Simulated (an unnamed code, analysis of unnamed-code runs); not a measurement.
# Formation energy and levels of the vacancy V_K in KPF6 (R-3)

Wanted: the transition levels of a vacancy in KPF6 (R-3), from a cell of 64 host atoms with 1 K taken out.

Main program and level: unnamed code; place-levels on PBEsol runs: charge-transition levels and formation energies with image-charge correction and potential alignment at the atomic sites; PAW set soft_1.

## 1. The structure

The cell holds 63 atoms: 8 P, 48 F and 7 K. Its edges and angles: a = 9.659 Å, b = 9.659 Å, c = 9.659 Å, α = 98.2°, β = 98.2°, γ = 98.2°. It derives from KPF6 (space group R-3). Nearest the centre at fractional (0.250, 0.250, 0.250): F4 at 2.90 Å, F6 at 2.90 Å, F5 at 2.90 Å, F2 at 2.90 Å, F7 at 2.90 Å, F3 at 2.90 Å, F11 at 2.91 Å, F18 at 2.91 Å.

Screening for the image-charge correction: ε∞ = (1.89, 1.89, 1.92), ε0 = (7.50, 7.50, 5.15), from a response run on this crystal (DFPT, PBEsol) at that run's own cell.

The cell's shortest repeat is 9.7 Å.

## 2. The runs of each charge state

A transition level is the Fermi level at which two charge states cost the same, so each charge needs its own total energy, at its own relaxed structure.

Each atom starts 0.05 Å or so off its site in a random direction: a symmetric start keeps its symmetry, and would miss off-centre moves and Jahn–Teller distortions. Forces are taken at the zone centre alone. The cell holds 1 electron more than the neutral one, with a uniform background that keeps it neutral on the whole.

The sampling was tested on the host first: at the k-points planned (1x1x1 Gamma-centred) its energy lies 0.001 eV an atom from the dense-mesh value, under the bound of 0.02 eV set for this test; that bounds the host's error, not the defect's.

One of the inputs; charge, spin and start change from state to state.

File qm1.relax_smeared/input.yaml:

```yaml
crystal:
  lattice:
    - [7.29980808, 4.21454616, 4.71586217]
    - [-7.29980808, 4.21454616, 4.71586217]
    - [0.0, -8.42909232, 4.71586217]
  atoms:
    - { symbol: P, position: [0.0, 0.0, 0.0] }
    - { symbol: F, position: [0.12443207, 0.46241874, 0.11366522] }
    - { symbol: F, position: [0.11366522, 0.12443207, 0.46241874] }
    - { symbol: F, position: [0.03758126, 0.38633478, 0.37556793] }
    - { symbol: F, position: [0.38633478, 0.37556793, 0.03758126] }
    - { symbol: F, position: [0.37556793, 0.03758126, 0.38633478] }
    - { symbol: F, position: [0.46241874, 0.11366522, 0.12443207] }
[... 2 atom lines left out ...]
    - { symbol: F, position: [0.12443207, 0.46241874, 0.61366522] }
    - { symbol: F, position: [0.11366522, 0.12443207, 0.96241874] }
[... 1 atom line left out ...]
    - { symbol: F, position: [0.38633478, 0.37556793, 0.53758126] }
    - { symbol: F, position: [0.37556793, 0.03758126, 0.88633478] }
[... 3 atom lines left out ...]
    - { symbol: F, position: [0.12443207, 0.96241874, 0.11366522] }
[... 1 atom line left out ...]
    - { symbol: F, position: [0.03758126, 0.88633478, 0.37556793] }
[... 1 atom line left out ...]
    - { symbol: F, position: [0.37556793, 0.53758126, 0.38633478] }
    - { symbol: F, position: [0.46241874, 0.61366522, 0.12443207] }
[... 11 atom lines left out ...]
    - { symbol: F, position: [0.61366522, 0.12443207, 0.46241874] }
    - { symbol: F, position: [0.53758126, 0.38633478, 0.37556793] }
    - { symbol: F, position: [0.88633478, 0.37556793, 0.03758126] }
[... 1 atom line left out ...]
    - { symbol: F, position: [0.96241874, 0.11366522, 0.12443207] }
[... 17 atom lines left out ...]
    - { symbol: P, position: [0.5, 0.5, 0.5] }
[... 5 atom lines left out ...]
    - { symbol: F, position: [0.96241874, 0.61366522, 0.62443207] }
  host:
    repeats: [2, 2, 2]
    atoms:
      - { symbol: K, position: [0.5, 0.5, 0.5] }
      - { symbol: P, position: [0.0, 0.0, 0.0] }
      # ... 6 more atoms of the perfect host
total_charge: -1
basis:
  ecutwfc: 420
  xc_grid: 2
hamiltonian:
  xc: pbesol
  pseudopotentials: { kind: paw, paw: { folder: soft_1 }, xc_functional: pbe }
kpoints:
  mp_grid: { grid: [1, 1, 1] }
scf:
  occupations: { method: fermi_dirac, width: 0.01 }
  max_iter: 80
output:
  forces: true
  charged_corrections:
    epsilon: [1.89, 1.89, 1.92]
    static_epsilon: [7.5, 7.5, 5.15]
    defect_position: [0.25, 0.25, 0.25]
relax:
  f_tol: 0.01
  max_steps: 80
  random_displacement: { amplitude: 0.05, seed: 7718 }
checkpoint:
  write: "../qm1.relax_smeared.run"
  compress: false
  write_wavefunctions: true
  write_every: 100000
```

On the command line:

```bash
$ dft run input.yaml --threads 4 --pin off --max-ram 7536MiB --backend cpu --events-out ev --progress --plain --runs-dir out
```

The run of this state that the levels use, under PBEsol:

File qm1.point/input.yaml:

```yaml
crystal:
  checkpoint: "../qm1.relax_smeared.run"
  host: checkpoint
total_charge: -1
basis:
  ecutwfc: 420
  xc_grid: 2
hamiltonian:
  xc: pbesol
  pseudopotentials: { kind: paw, paw: { folder: soft_1 }, xc_functional: pbe }
kpoints:
  mp_grid: { grid: [1, 1, 1] }
scf:
  occupations: { method: fermi_dirac, width: 0.01 }
  max_iter: 80
output:
  forces: true
  eigenvalues: true
  charged_corrections:
    epsilon: [1.89, 1.89, 1.92]
    static_epsilon: [7.5, 7.5, 5.15]
    defect_position: [0.25, 0.25, 0.25]
  eigenstates: { localisation: true }
  populations: true
  band_densities: [{ bands: [v1, v1] }, { bands: [c1, c1] }]
  write_density: true
  write_potential: true
  volumetric_format: npy
  elf: true
checkpoint:
  read: "../qm1.relax_smeared.run"
  write: "../qm1.point.run"
  compress: false
  write_wavefunctions: false
  write_every: 100000
```

Relaxations under PBEsol at the zone centre alone; times on 4 threads of Arm Neoverse V1, shared host:

| charge | moment (μB) | occupations | outcome | steps | largest displacement against the far atoms (Å) | time |
| --- | --- | --- | --- | --- | --- | --- |
| −1 | 0 | fermi-dirac | converged | 9 | 0.11 | 51 s |
| 0 | 1 | fermi-dirac | converged | 9 | 0.13 | 2.3 min |

Single points under PBEsol at the zone centre alone; times on 4 threads of Arm Neoverse V1, shared host:

| charge | moment (μB) | occupations | outcome | time |
| --- | --- | --- | --- | --- |
| −1 | 0 | fermi-dirac | converged | 5.9 s |
| 0 | 1 | fermi-dirac | converged | 16 s |

Distances (Å) from the ideal centre to the nearest atoms after relaxation with PBEsol:

| charge | moment (μB) | 1. | 2. | 3. | 4. | 5. | 6. |
| --- | --- | --- | --- | --- | --- | --- | --- |
| −1 | 0 | F 2.95 | F 2.95 | F 2.95 | F 2.96 | F 2.96 | F 2.96 |
| 0 | 1 | F 2.95 | F 2.96 | F 2.96 | F 2.96 | F 2.96 | F 2.96 |

## 3. Placing the levels, PBEsol

A charged cell interacts with its images and the background, and its potential has another zero than the host's. place-levels removes the first by a point-charge model, screened by the static dielectric constant since the ions have relaxed around the charge, and the second by comparing potentials at atoms far from the defect.

The host is a run of the defect-free crystal in the same cutoffs, grids and k-points, so that basis and sampling errors cancel in part in the differences. The host is run in a cell of 8 atoms on a matching mesh. Its band edges are searched through the zone by a band path, so the gap is smaller than, or equal to, that on the mesh. Chemical potentials are energies per atom of K (bcc), run with the same functional and cutoff.

File levels.point.yaml:

```yaml
host:
  run: host.point.run
states: [qm1.point.run, q0_M1.point.run]
geometry_from:
  qm1.point.run: qm1.relax_smeared.run
  q0_M1.point.run: q0_M1.relax_smeared.run
  host.point.run: host.relax.run
chemical_potentials:
  K:
    energy: -1516.030681
    dataset: <sha256 of the dataset>
epsilon: [1.89, 1.89, 1.92]
static_epsilon: [7.5, 7.5, 5.15]
vertical:
  - { from: qm1.point.run, to: qm1.point_neutral.run }
```

On the command line:

```bash
$ dft place-levels levels.point.yaml -- --threads 4 --pin off --max-ram 7536MiB
```

Numbers of over 12 decimals in the logs are rounded to 6 here.

The program printed:

```text
[... repeated set-up lines and file paths are left out, and long positions are rounded to six places ...]
(0/-1) 0.332 eV above the valence edge, 6.914 eV under the conduction edge
formation energy of charge 0: +7.283 eV with the Fermi level at the valence edge
formation energy of charge -1: +7.615 eV with the Fermi level at the valence edge
vertical -1 to 0: no energy, since no alignment is typed
  the change from vertical[0].from (qm1.point.run) to vertical[0].to (qm1.point_neutral.run): by its potential at epsilon [1.89, 1.89, 1.92] it stands at 0.750 0.750 0.759, with an rms radius of about 7.8 Å (4.5 4.5 4.5 Å across the planes of the cell's [...]
  edges by pbesol, gap 7.246 eV; the host is sampled to repeats of 9.66 Å
  the defect's cells are sampled to repeats of 9.66 Å, like sampling
  charge 0: +0.000 eV for its dipole among its images, +0.000 omitted
  charge -1: -54993.5318 eV with its correction of +0.685 eV, at epsilon [7.5, 7.5, 5.15], aligned at sites: -0.3618 eV, mean over 25 atomic sites at or beyond 4.83 Å from the defect at [0.2500, 0.2500, 0.2500], with +0.000000 for the charge's moments and [...]
  of states[1] (q0_M1.point.run): its only k-point is the zone centre, where a defect's energies can be off by tenths of an eV or more: see "From the zone centre to a mesh" in the quickstart; stability_check_not_made
  of states[0] (qm1.point.run): it parts from the run at its places by a charge that spreads by about 4.5 Å along one vector (1.6 Å or more is wide), by its potential at epsilon [1.89, 1.89, 1.92], taken for that of held ions (one typed too small widens it), [...]
  of vertical[0].from (qm1.point.run): its only k-point is the zone centre, where a defect's energies can be off by tenths of an eV or more: see "From the zone centre to a mesh" in the quickstart; [...]
  of vertical[0].to (qm1.point_neutral.run): its only k-point is the zone centre, where a defect's energies can be off by tenths of an eV or more: see "From the zone centre to a mesh" in the quickstart
```

Run time: 0.21 s. Hardware: 4 threads of Arm Neoverse V1, shared host.

Levels between the charges placed, in eV above the valence top:

|  | gap (eV) | (0/−1) |
| --- | --- | --- |
| PBEsol | 7.25 | 0.33 |

Corrections by state:

| charge | moment (μB) | image terms and alignment (eV) | band filling (eV) | ε used | over the lowest of its charge, as the program ranks them, band filling apart (eV) |
| --- | --- | --- | --- | --- | --- |
| 0 | 1.0 | 0.000 | - | - | 0.000 |
| −1 | 0.0 | 0.685 | - | principal values (5.15, 7.50, 7.50) | 0.000 |

The charged structures listed were also run neutral, and place-levels reads from each pair, by the potential or the spins, how wide the charge is by which they differ; that can be the carrier of either run.

| charge | rms radius (Å) | spread where it is widest against the cell (Å) | wide from (Å) | reading |
| --- | --- | --- | --- | --- |
| −1 | 7.8 | 4.53 | 1.63 | wide |

The neutral runs of these pairs need not share the spin of the lowest neutral state, and very wide values only mean spread over the cell.

From the program's caveats on the states, each cut to its opening words:

- charge 0 (1 μB), −1: its only k-point is the zone centre, where a defect's energies can be off by tenths of an eV or more
- charge 0 (1 μB): flagged: stability check not made
- charge −1: it parts from the run at its places by a charge that spreads by about 4.5 Å along one vector (1.6 Å or more is wide), by its potential at epsilon [1.89, 1.89, [...]
- charge −1: its alignment with the host at atomic sites is doubtful: the mean over the far sites moves by -0.0682 eV from their farther parts to their nearer, more than [...]

Chemical potentials of the elements' reference phases, run alike. Formation energy by charge state (elemental references; gap 7.25 eV):

| charge | at valence top (eV) | at conduction bottom (eV) | correction included (eV) |
| --- | --- | --- | --- |
| 0 | 7.28 | 7.28 | 0.00 |
| −1 | 7.61 | 0.37 | 0.69 |

Fermi level (eV), lowest formation energy (eV) and a bar:
```
     0.00       7.28 ##############################
     0.66       6.96 #############################
     1.32       6.30 ##########################
     1.97       5.64 #######################
     2.63       4.98 ####################
     3.29       4.32 #################
     3.95       3.66 ##############
     4.61       3.00 ###########
     5.27       2.34 #########
     5.93       1.69 ######
     6.59       1.03 ###
     7.25       0.37
```

## 4. Results

| Property | Result |
| --- | --- |
| gap of the host | 7.25 eV (PBEsol) |
| level (0/minus 1) | 0.33 eV above the valence top |
| lowest of the charges placed, just above the valence top (0.02 eV) | 0 |
| lowest of the charges placed, just below the conduction bottom (0.02 eV) | −1 |
| lowest formation energy at mid-gap of the charges run, elemental references | 3.99 eV |

**Reading.** Of the charges placed (−1 and 0), the lowest changes at 0.33 eV (0/−1) above the valence top, in a gap of 7.25 eV. (0/−1) lies nearer to a band edge than the share of the finite-size correction in it (0.69 eV), and that correction holds for a localised charge alone. Charges above 0 and below −1 were not placed, so these runs say nothing of levels that involve them. States placed: 0 at 1 μB; −1 at 0 μB. Other spin states or structures, where not listed, weren't placed. The program doubts the alignment of potentials for at least one state, a sign that the cell is small. Keep in mind: sampling at the zone centre alone can move energies of charged and open-shell states by tenths of an eV or more in cells of this size; PBEsol makes the gap too small and tends to spread out bound carriers; where a gas molecule sets a chemical potential or the host's formation energy, its binding is uncorrected.

[Logs are printed without paths, hosts, clocks, repeated set-up lines and the standing remarks that a program may print on its own settings, such as how far it seeks lower states.]

[Hosts, paths, dates, database ids (printed as entryN), source tags and the programs' standing remarks are cut or masked in the printed files.]

[Where a table of states has a column of steps, it counts the stored structures, which are thinned; the runs took as many ionic steps or more.]

[A defect's name tells the site on which it was built; relaxed atoms can leave that site.]

[For some hosts the program warned that the k-mesh of the response run may be too coarse for force constants and the static dielectric constant; such warnings are not shown here.]
